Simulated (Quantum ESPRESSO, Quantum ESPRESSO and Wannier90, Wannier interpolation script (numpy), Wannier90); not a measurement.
**Ti: spin Hall conductivity from Wannier functions**

Aim: the intrinsic spin Hall conductivity of Ti and its change with filling.

Method: PBE, plane waves, spinors with spin–orbit coupling; Wannier interpolation, in Quantum ESPRESSO and Wannier90.

**1. Starting point**

The structure is hexagonal, space group P6_3/mmc (No. 194). Conventional cell: a = 2.950 Å, b = 2.950 Å, c = 4.680 Å, α = 90.00°, β = 90.00°, γ = 120.00°. Nearest to Ti lie 12 Ti at 2.89 to 2.95 Å.

The cell is taken from the Crystallography Open Database. 

**2. SCF on spinors**

Without spin–orbit coupling the spin Hall conductivity of a non-magnetic crystal vanishes, so the run uses two-component states. It also sets the energy scale for the windows of the Wannier step.

scf.in

```
&control
  calculation = 'scf', prefix = 'w', outdir = './tmp', pseudo_dir = './pseudo'
/
&system
  ibrav = 0, nat = 2, ntyp = 1
  ecutwfc = 71
  occupations = 'smearing', smearing = 'fd', degauss = 0.003675
  nbnd = 55
  noncolin = .true., lspinorb = .true.
/
&electrons
  conv_thr = 1e-09, mixing_beta = 0.4, mixing_mode = 'plain', electron_maxstep = 100
/
CELL_PARAMETERS angstrom
 2.95000000 0.00000000 0.00000000
 -1.47500000 2.55477494 0.00000000
 0.00000000 0.00000000 4.68000000
ATOMIC_SPECIES
 Ti 1.0 Ti.upf
ATOMIC_POSITIONS crystal
 Ti 0.33333333 0.66666667 0.25000000
 Ti 0.66666667 0.33333333 0.75000000
K_POINTS automatic
 8 8 5 0 0 0
```

Command:

```
$ OMP_NUM_THREADS=1 mpirun -n 4 pw.x -nk 4 -in scf.in > scf.out
```

The program printed:

```text
[excerpt: banner, timings and solver notes left out]
Program PWSCF v.7.5 starts
     bravais-lattice index     =            0
     lattice parameter (alat)  =       5.5747  a.u.
     unit-cell volume          =     238.0220 (a.u.)^3
     number of atoms/cell      =            2
     number of atomic types    =            1
     number of electrons       =        24.00
     number of Kohn-Sham states=           55
     kinetic-energy cutoff     =      71.0000  Ry
     charge density cutoff     =     284.0000  Ry
     scf convergence threshold =      1.0E-09
     mixing beta               =       0.4000
     number of iterations used =            8  plain     mixing
     Exchange-correlation= PBE
                           (   1   4   3   4   0   0   0)
     Non magnetic calculation with spin-orbit
     celldm(1)=   5.574692  celldm(2)=   0.000000  celldm(3)=   0.000000
     celldm(4)=   0.000000  celldm(5)=   0.000000  celldm(6)=   0.000000
     crystal axes: (cart. coord. in units of alat)
               a(1) = (   1.000000   0.000000   0.000000 )
               a(2) = (  -0.500000   0.866025   0.000000 )
               a(3) = (   0.000000   0.000000   1.586441 )
     reciprocal axes: (cart. coord. in units 2 pi/alat)
               b(1) = (  1.000000  0.577350 -0.000000 )
               b(2) = (  0.000000  1.154701  0.000000 )
               b(3) = (  0.000000 -0.000000  0.630342 )
     PseudoPot. # 1 for Ti read from file:
     ./pseudo/Ti.upf
     Pseudo is Norm-conserving + core correction, Zval = 12.0
     Generated using ONCVPSP code by D. R. Hamann
     atomic species   valence    mass     pseudopotential
     Ti               12.00     1.00000     Ti( 1.00)
     24 Sym. Ops., with inversion, found (12 have fractional translation)
   Cartesian axes
     site n.     atom                  positions (alat units)
         1        Ti     tau(   1) = (  -0.0000000   0.5773503   0.3966102  )
         2        Ti     tau(   2) = (   0.5000000   0.2886751   1.1898305  )
     number of k points=    30  Fermi-Dirac smearing, width (Ry)=  0.0037
                       cart. coord. in units 2pi/alat
        k(    1) = (   0.0000000   0.0000000   0.0000000), wk =   0.0031250
        k(    2) = (   0.0000000   0.0000000   0.1260684), wk =   0.0062500
        k(    3) = (   0.0000000   0.0000000   0.2521368), wk =   0.0062500
        k(    4) = (   0.0000000   0.1443376   0.0000000), wk =   0.0187500
        k(    5) = (   0.0000000   0.1443376   0.1260684), wk =   0.0375000
        k(    6) = (   0.0000000   0.1443376   0.2521368), wk =   0.0375000
        k(    7) = (   0.0000000   0.2886751   0.0000000), wk =   0.0187500
[... cut ...]
   -19.7315 -19.7315 -19.7011 -19.7011 -19.6826 -19.6826 -19.5745 -19.5745
    11.5073  11.5073  11.5526  11.5526  11.7314  11.7314  12.0185  12.0185
    13.3640  13.3640  13.5260  13.5260  14.5682  14.5682  16.0938  16.0938
    16.3718  16.3718  16.4410  16.4410  18.4511  18.4511  19.1913  19.1913
    20.6214  20.6214  23.5623  23.5623  24.0020  24.0020  25.2898  25.2898
    25.9454  25.9454  26.4714  26.4714  27.4950  27.4950  36.1631
          k = 0.2500 0.5774 0.1261 (  2397 PWs)   bands (ev):
   -43.5451 -43.5451 -43.5310 -43.5310 -20.3603 -20.3603 -20.3410 -20.3410
   -19.7861 -19.7861 -19.6916 -19.6916 -19.6395 -19.6395 -19.5489 -19.5489
    11.3683  11.3683  11.7972  11.7972  11.9321  11.9321  12.0240  12.0240
    13.2649  13.2649  13.3969  13.3969  14.5645  14.5645  15.9282  15.9282
    16.1240  16.1240  16.4411  16.4411  18.6878  18.6878  19.2026  19.2026
    20.9842  20.9842  22.6887  22.6887  23.0419  23.0419  25.0885  25.0885
    26.6738  26.6738  27.5012  27.5012  29.2902  29.2902  35.4020
          k = 0.2500 0.5774 0.2521 (  2381 PWs)   bands (ev):
   -43.5407 -43.5407 -43.5353 -43.5353 -20.3826 -20.3826 -20.3524 -20.3524
   -19.8230 -19.8230 -19.6948 -19.6948 -19.6042 -19.6042 -19.5071 -19.5071
    11.4389  11.4389  11.6538  11.6538  12.3368  12.3368  12.4525  12.4525
    12.9604  12.9604  13.0994  13.0994  14.6885  14.6885  15.1416  15.1416
    16.2415  16.2415  16.4145  16.4145  19.0138  19.0138  19.1917  19.1917
    21.4981  21.4981  21.8068  21.8068  22.7028  22.7028  23.7144  23.7144
    28.8939  28.8939  29.6538  29.6538  31.6963  31.6963  32.7844
     the Fermi energy is    13.1795 ev
!    total energy              =    -237.39483785 Ry
     estimated scf accuracy    <          3.3E-10 Ry
     smearing contrib. (-TS)   =      -0.00109393 Ry
     internal energy E=F+TS    =    -237.39374392 Ry
     The total energy is F=E-TS. E is the sum of the following terms:
     one-electron contribution =     -82.24800859 Ry
     hartree contribution      =      48.80750448 Ry
     xc contribution           =     -34.87116179 Ry
     ewald contribution        =    -169.08207802 Ry
     convergence has been achieved in   8 iterations
     XML data file, charge density, pseudopotentials, collected wavefunctions
     Called by init_run:
     Called by electrons:
     Called by c_bands:
     Called by *egterg:
     Called by h_psi:
                                        0.00s GPU  (     269 calls)
     General routines
     Parallel routines
=------------------------------------------------------------------------------=
   JOB DONE.
=------------------------------------------------------------------------------=
=------------------------------------------------------------------------------=
   JOB DONE.
=------------------------------------------------------------------------------=
```

The job ended after 21 s (4 MPI ranks of Intel Xeon Platinum 8488C (Sapphire Rapids), shared host).

This step gave:

| Item | Value |
| --- | --- |
| Fermi energy | 13.18 eV |

The run, held to time reversal, converged; its Fermi energy lies at 13.18 eV on this program's zero.

**3. States along a path**

A path that lies mostly off the mesh serves as the test of the interpolation.

bands.in

```
&control
  calculation = 'bands', prefix = 'w', outdir = './tmp', pseudo_dir = './pseudo', verbosity = 'low'
/
&system
  ibrav = 0, nat = 2, ntyp = 1
  ecutwfc = 71
  occupations = 'smearing', smearing = 'fd', degauss = 0.003675
  nbnd = 55
  noncolin = .true., lspinorb = .true.
/
&electrons
  conv_thr = 1e-09, mixing_beta = 0.4, mixing_mode = 'plain', electron_maxstep = 100, diago_full_acc = .true.
/
CELL_PARAMETERS angstrom
 2.95000000 0.00000000 0.00000000
 -1.47500000 2.55477494 0.00000000
 0.00000000 0.00000000 4.68000000
ATOMIC_SPECIES
 Ti 1.0 Ti.upf
ATOMIC_POSITIONS crystal
 Ti 0.33333333 0.66666667 0.25000000
 Ti 0.66666667 0.33333333 0.75000000
K_POINTS crystal_b
6
 0.00000000 0.00000000 0.00000000 10
 0.50000000 0.00000000 0.00000000 10
 0.33333333 0.33333333 0.00000000 10
 0.00000000 0.00000000 0.00000000 10
 0.00000000 0.00000000 0.50000000 10
 0.50000000 0.00000000 0.50000000 10
```

Command:

```
$ OMP_NUM_THREADS=1 mpirun -n 4 pw.x -nk 4 -in bands.in > bands.out
```

The program printed:

```text
[excerpt: banner, timings and solver notes left out]
[banner, memory and clock lines left out]
     bravais-lattice index     =            0
     lattice parameter (alat)  =       5.5747  a.u.
     unit-cell volume          =     238.0220 (a.u.)^3
     number of atoms/cell      =            2
     number of atomic types    =            1
     number of electrons       =        24.00
     number of Kohn-Sham states=           55
     kinetic-energy cutoff     =      71.0000  Ry
     charge density cutoff     =     284.0000  Ry
     Exchange-correlation= PBE
[...]
-43.5452 -43.5452 -43.5452 -43.5452 -20.3849 -20.3849 -20.3849 -20.3849
   -19.7371 -19.7371 -19.7371 -19.7371 -19.5079 -19.5079 -19.5079 -19.5079
    10.6691  10.6691  10.6691  10.6691  12.3733  12.3733  12.3733  12.3733
    14.4535  14.4535  14.4535  14.4535  14.8838  14.8838  14.8838  14.8838
    16.6100  16.6100  16.6100  16.6100  16.9028  16.9028  16.9028  16.9028
    21.5420  21.5420  21.5420  21.5420  27.6265  27.6265  27.6265  27.6265
    27.7385  27.7385  27.7385  27.7385  30.6549  30.6549  30.6549
     XML data file, pseudopotentials, collected wavefunctions
                                        0.00s GPU  (     520 calls)
                                        0.00s GPU  (     520 calls)
```

The job ended after 28 s (4 MPI ranks; 1.8 min of CPU time).

**4. States on the Wannier mesh**

This interface needs every point of a uniform mesh, without symmetry, and many empty states for the outer window.

nscf.in

```
&control
  calculation = 'nscf', prefix = 'w', outdir = './tmp', pseudo_dir = './pseudo', verbosity = 'low'
/
&system
  ibrav = 0, nat = 2, ntyp = 1
  ecutwfc = 71
  occupations = 'smearing', smearing = 'fd', degauss = 0.003675
  nbnd = 90
  noncolin = .true., lspinorb = .true.
  nosym = .true., noinv = .true.
/
&electrons
  conv_thr = 1e-09, mixing_beta = 0.4, mixing_mode = 'plain', electron_maxstep = 100, diago_full_acc = .true.
/
CELL_PARAMETERS angstrom
 2.95000000 0.00000000 0.00000000
 -1.47500000 2.55477494 0.00000000
 0.00000000 0.00000000 4.68000000
ATOMIC_SPECIES
 Ti 1.0 Ti.upf
ATOMIC_POSITIONS crystal
 Ti 0.33333333 0.66666667 0.25000000
 Ti 0.66666667 0.33333333 0.75000000
K_POINTS crystal
75
 0.0000000000 0.0000000000 0.0000000000 0.01333333
 0.0000000000 0.0000000000 0.3333333333 0.01333333
 0.0000000000 0.0000000000 0.6666666667 0.01333333
 ... (the rest of the uniform mesh)
```

Command:

```
$ OMP_NUM_THREADS=1 mpirun -n 4 pw.x -nk 4 -in nscf.in > nscf.out
```

The program printed:

```text
[excerpt: banner, timings and solver notes left out]
[banner, memory and clock lines left out]
     bravais-lattice index     =            0
     lattice parameter (alat)  =       5.5747  a.u.
     unit-cell volume          =     238.0220 (a.u.)^3
     number of atoms/cell      =            2
     number of atomic types    =            1
     number of electrons       =        24.00
     number of Kohn-Sham states=           90
     kinetic-energy cutoff     =      71.0000  Ry
     charge density cutoff     =     284.0000  Ry
[...]
34.4347  34.4347  36.0027  36.0027  37.3018  37.3018  37.3334  37.3334
    41.3876  41.3876  42.5041  42.5041  42.8866  42.8866  43.1353  43.1353
    45.0182  45.0182  47.7435  47.7435  48.0707  48.0707  49.9076  49.9076
    50.1247  50.1247  51.6077  51.6077  52.7668  52.7668  52.8111  52.8111
    53.9280  53.9280
     the Fermi energy is    13.1569 ev
     (compare with:    13.1795 eV, computed in scf)
     XML data file, pseudopotentials, collected wavefunctions
                                        0.00s GPU  (     692 calls)
                                        0.00s GPU  (     692 calls)
```

Wall time 73 s (4 MPI ranks).

**5. Overlaps, projections and spin matrices**

Overlaps between neighbouring points give spreads and the position operator; the spin matrices serve the spin current.

pw2wan.in

```
&inputpp
  outdir = './tmp', prefix = 'w', seedname = 'w'
  write_mmn = .true., write_amn = .true., write_spn = .true., spn_formatted = .true.
/
```

Command:

```
$ OMP_NUM_THREADS=1 mpirun -n 4 pw2wannier90.x -in pw2wan.in > pw2wannier90.out
```

The program printed:

```text
[excerpt: banner, timings and solver notes left out]
[banner, memory and clock lines left out]
     Reading nscf_save data
     ./tmp/w.save/
     IMPORTANT: XC functional enforced from input :
     Exchange-correlation= PBE
                           (   1   4   3   4   0   0   0)
     Any further DFT definition will be discarded
     Please, verify this is what you really want
     Reading collected, re-writing distributed wavefunctions
      Spin CASE ( non-collinear )
  Wannier mode is: standalone
  -----------------
  *** Reading nnkp
  -----------------
[...]
-0.000005    0.577353    0.396610  1  1  1    1.000000
[... cut ...]
  *** Compute  A projections
  Number of local k points =       75
  AMN calculated
  ---------------
  *** Compute  M
  ---------------
  Number of local k points =       75
  MMN calculated
  ------------------
  *** Compute  Spin
  ------------------
  Number of local k points =       75
  SPIN calculated
  *** Orbital terms are not computed
  *** SHC terms are not computed
  ----------------
  *** Write bands
  ----------------
  *** Plot info is not printed
  *** Parity info is not printed
  ------------
  *** Stop pp
  ------------
     Internal routines:
     Internal routines:
```

Run time: 23 s. Hardware: 4 MPI ranks.

**6. Wannier90**

The subspace is chosen for smoothness across the zone with the frozen states kept; with no localisation steps the functions are the projections of the trial orbitals on that subspace.

w.win

```
num_wann = 36
num_bands = 74
exclude_bands = 1-16
dis_win_max = 50.72
dis_froz_max = 16.18
dis_num_iter = 100
dis_conv_tol = 1e-7
dis_mix_ratio = 0.8
num_iter = 0
conv_tol = 1e-6
conv_window = 4
num_print_cycles = 50
guiding_centres = true
spinors = true
spn_formatted = true
write_u_matrices = true
begin projections
f=0.333333,0.666667,0.250000:s;p;d
f=0.666667,0.333333,0.750000:s;p;d
end projections
begin unit_cell_cart
ang
 2.95000000 0.00000000 0.00000000
 -1.47500000 2.55477494 0.00000000
 0.00000000 0.00000000 4.68000000
end unit_cell_cart
begin atoms_frac
Ti 0.33333333 0.66666667 0.25000000
Ti 0.66666667 0.33333333 0.75000000
end atoms_frac
mp_grid = 5 5 3
begin kpoints
 0.0000000000 0.0000000000 0.0000000000
 0.0000000000 0.0000000000 0.3333333333
 0.0000000000 0.0000000000 0.6666666667
 ... (the rest of the uniform mesh)
end kpoints
```

Command:

```
$ OMP_NUM_THREADS=1 mpirun -n 4 wannier90.x w > wannier90.out
```

The program printed:

```text
[excerpt: banners, tables of k-points and intermediate centres left out]
                                    SYSTEM
                                    ------
                              Lattice Vectors (Ang)
                    a_1     2.950000   0.000000   0.000000
                    a_2    -1.475000   2.554775   0.000000
                    a_3     0.000000   0.000000   4.680000
                   Unit Cell Volume:      35.27122  (Ang^3)
                        Reciprocal-Space Vectors (Ang^-1)
                    b_1     2.129893   1.229694  -0.000000
                    b_2     0.000000   2.459389   0.000000
                    b_3     0.000000  -0.000000   1.342561
 *----------------------------------------------------------------------------*
 |   Site       Fractional Coordinate          Cartesian Coordinate (Ang)     |
 +----------------------------------------------------------------------------+
 | ti   1   0.33333   0.66667   0.25000   |   -0.00000   1.70318   1.17000    |
 | ti   2   0.66667   0.33333   0.75000   |    1.47500   0.85159   3.51000    |
 *----------------------------------------------------------------------------*
                                ------------
                                K-POINT GRID
                                ------------
             Grid size =  5 x  5 x  3      Total points =   75
 *---------------------------------- MAIN ------------------------------------*
 |  Number of Wannier Functions               :                36             |
 |  Number of Objective Wannier Functions     :                36             |
 |  Number of input Bloch states              :                74             |
[... cut ...]
  WF centre and spread    4  ( -0.000007,  1.703187,  1.170000 )     2.26385386
  WF centre and spread    5  (  0.000003,  1.717880,  1.170000 )     2.17116619
  WF centre and spread    6  (  0.000003,  1.717880,  1.170000 )     2.17116619
  WF centre and spread    7  (  0.000003,  1.687350,  1.170000 )     2.17120770
  WF centre and spread    8  (  0.000003,  1.687350,  1.170000 )     2.17120770
  WF centre and spread    9  (  0.000001,  1.703183,  1.170000 )     0.78134555
  WF centre and spread   10  (  0.000001,  1.703183,  1.170000 )     0.78134555
  WF centre and spread   11  (  0.000007,  1.723971,  1.170000 )     0.80890844
  WF centre and spread   12  (  0.000007,  1.723971,  1.170000 )     0.80890844
  WF centre and spread   13  ( -0.000000,  1.682073,  1.170000 )     0.80891187
  WF centre and spread   14  ( -0.000000,  1.682073,  1.170000 )     0.80891187
  WF centre and spread   15  (  0.000006,  1.704538,  1.170000 )     0.81099636
  WF centre and spread   16  (  0.000006,  1.704538,  1.170000 )     0.81099636
  WF centre and spread   17  (  0.000006,  1.701818,  1.170000 )     0.81099592
  WF centre and spread   18  (  0.000006,  1.701818,  1.170000 )     0.81099592
  WF centre and spread   19  (  1.474992,  0.851596,  3.510000 )     2.12617488
  WF centre and spread   20  (  1.474992,  0.851596,  3.510000 )     2.12617488
  WF centre and spread   21  (  1.475007,  0.851588,  3.510000 )     2.26385386
  WF centre and spread   22  (  1.475007,  0.851588,  3.510000 )     2.26385386
  WF centre and spread   23  (  1.474998,  0.836895,  3.510000 )     2.17116619
  WF centre and spread   24  (  1.474998,  0.836895,  3.510000 )     2.17116619
  WF centre and spread   25  (  1.474997,  0.867425,  3.510000 )     2.17120770
  WF centre and spread   26  (  1.474997,  0.867425,  3.510000 )     2.17120770
  WF centre and spread   27  (  1.474999,  0.851592,  3.510000 )     0.78134555
  WF centre and spread   28  (  1.474999,  0.851592,  3.510000 )     0.78134555
  WF centre and spread   29  (  1.474993,  0.830804,  3.510000 )     0.80890844
  WF centre and spread   30  (  1.474993,  0.830804,  3.510000 )     0.80890844
  WF centre and spread   31  (  1.475000,  0.872702,  3.510000 )     0.80891187
  WF centre and spread   32  (  1.475000,  0.872702,  3.510000 )     0.80891187
  WF centre and spread   33  (  1.474995,  0.850237,  3.510000 )     0.81099636
  WF centre and spread   34  (  1.474995,  0.850237,  3.510000 )     0.81099636
  WF centre and spread   35  (  1.474994,  0.852957,  3.510000 )     0.81099592
  WF centre and spread   36  (  1.474994,  0.852957,  3.510000 )     0.81099592
  Sum of centres and spreads ( 26.550000, 45.985949, 84.240000 )    51.01424309
         Spreads (Ang^2)       Omega I      =    29.650503277
        ================       Omega D      =     0.019223869
                               Omega OD     =    21.344516005
    Final Spread (Ang^2)       Omega Total  =    51.014243152
 Writing checkpoint file w.chk... done
 *---------------------------------------------------------------------------*
 |                               PLOTTING                                    |
 *---------------------------------------------------------------------------*
 *===========================================================================*
 *===========================================================================*
 All done: wannier90 exiting
```

This step gave:

```
gauge-invariant spread : 29.65 Å²
diagonal spread        : 0.01922 Å²
off-diagonal spread    : 21.34 Å²
total spread           : 51.01 Å²
```

[end of part 1 of 3]

[Logs and program files are shortened in this print: banners, set-up blocks, solver, clock and traceback lines can be left out without a mark of their own.]

[Logs are printed without paths, hosts, clocks, repeated set-up lines and the standing remarks that a program may print on its own settings, such as how far it seeks lower states.]

[Hosts, paths, dates, database ids (printed as entryN), source tags and the programs' standing remarks are cut or masked in the printed files.]

[Where a cell is said to come from a database of computed structures, the database is the Materials Project.]

[Lattice constants of own cells that a recipe calls measured were typed without a cited source.]
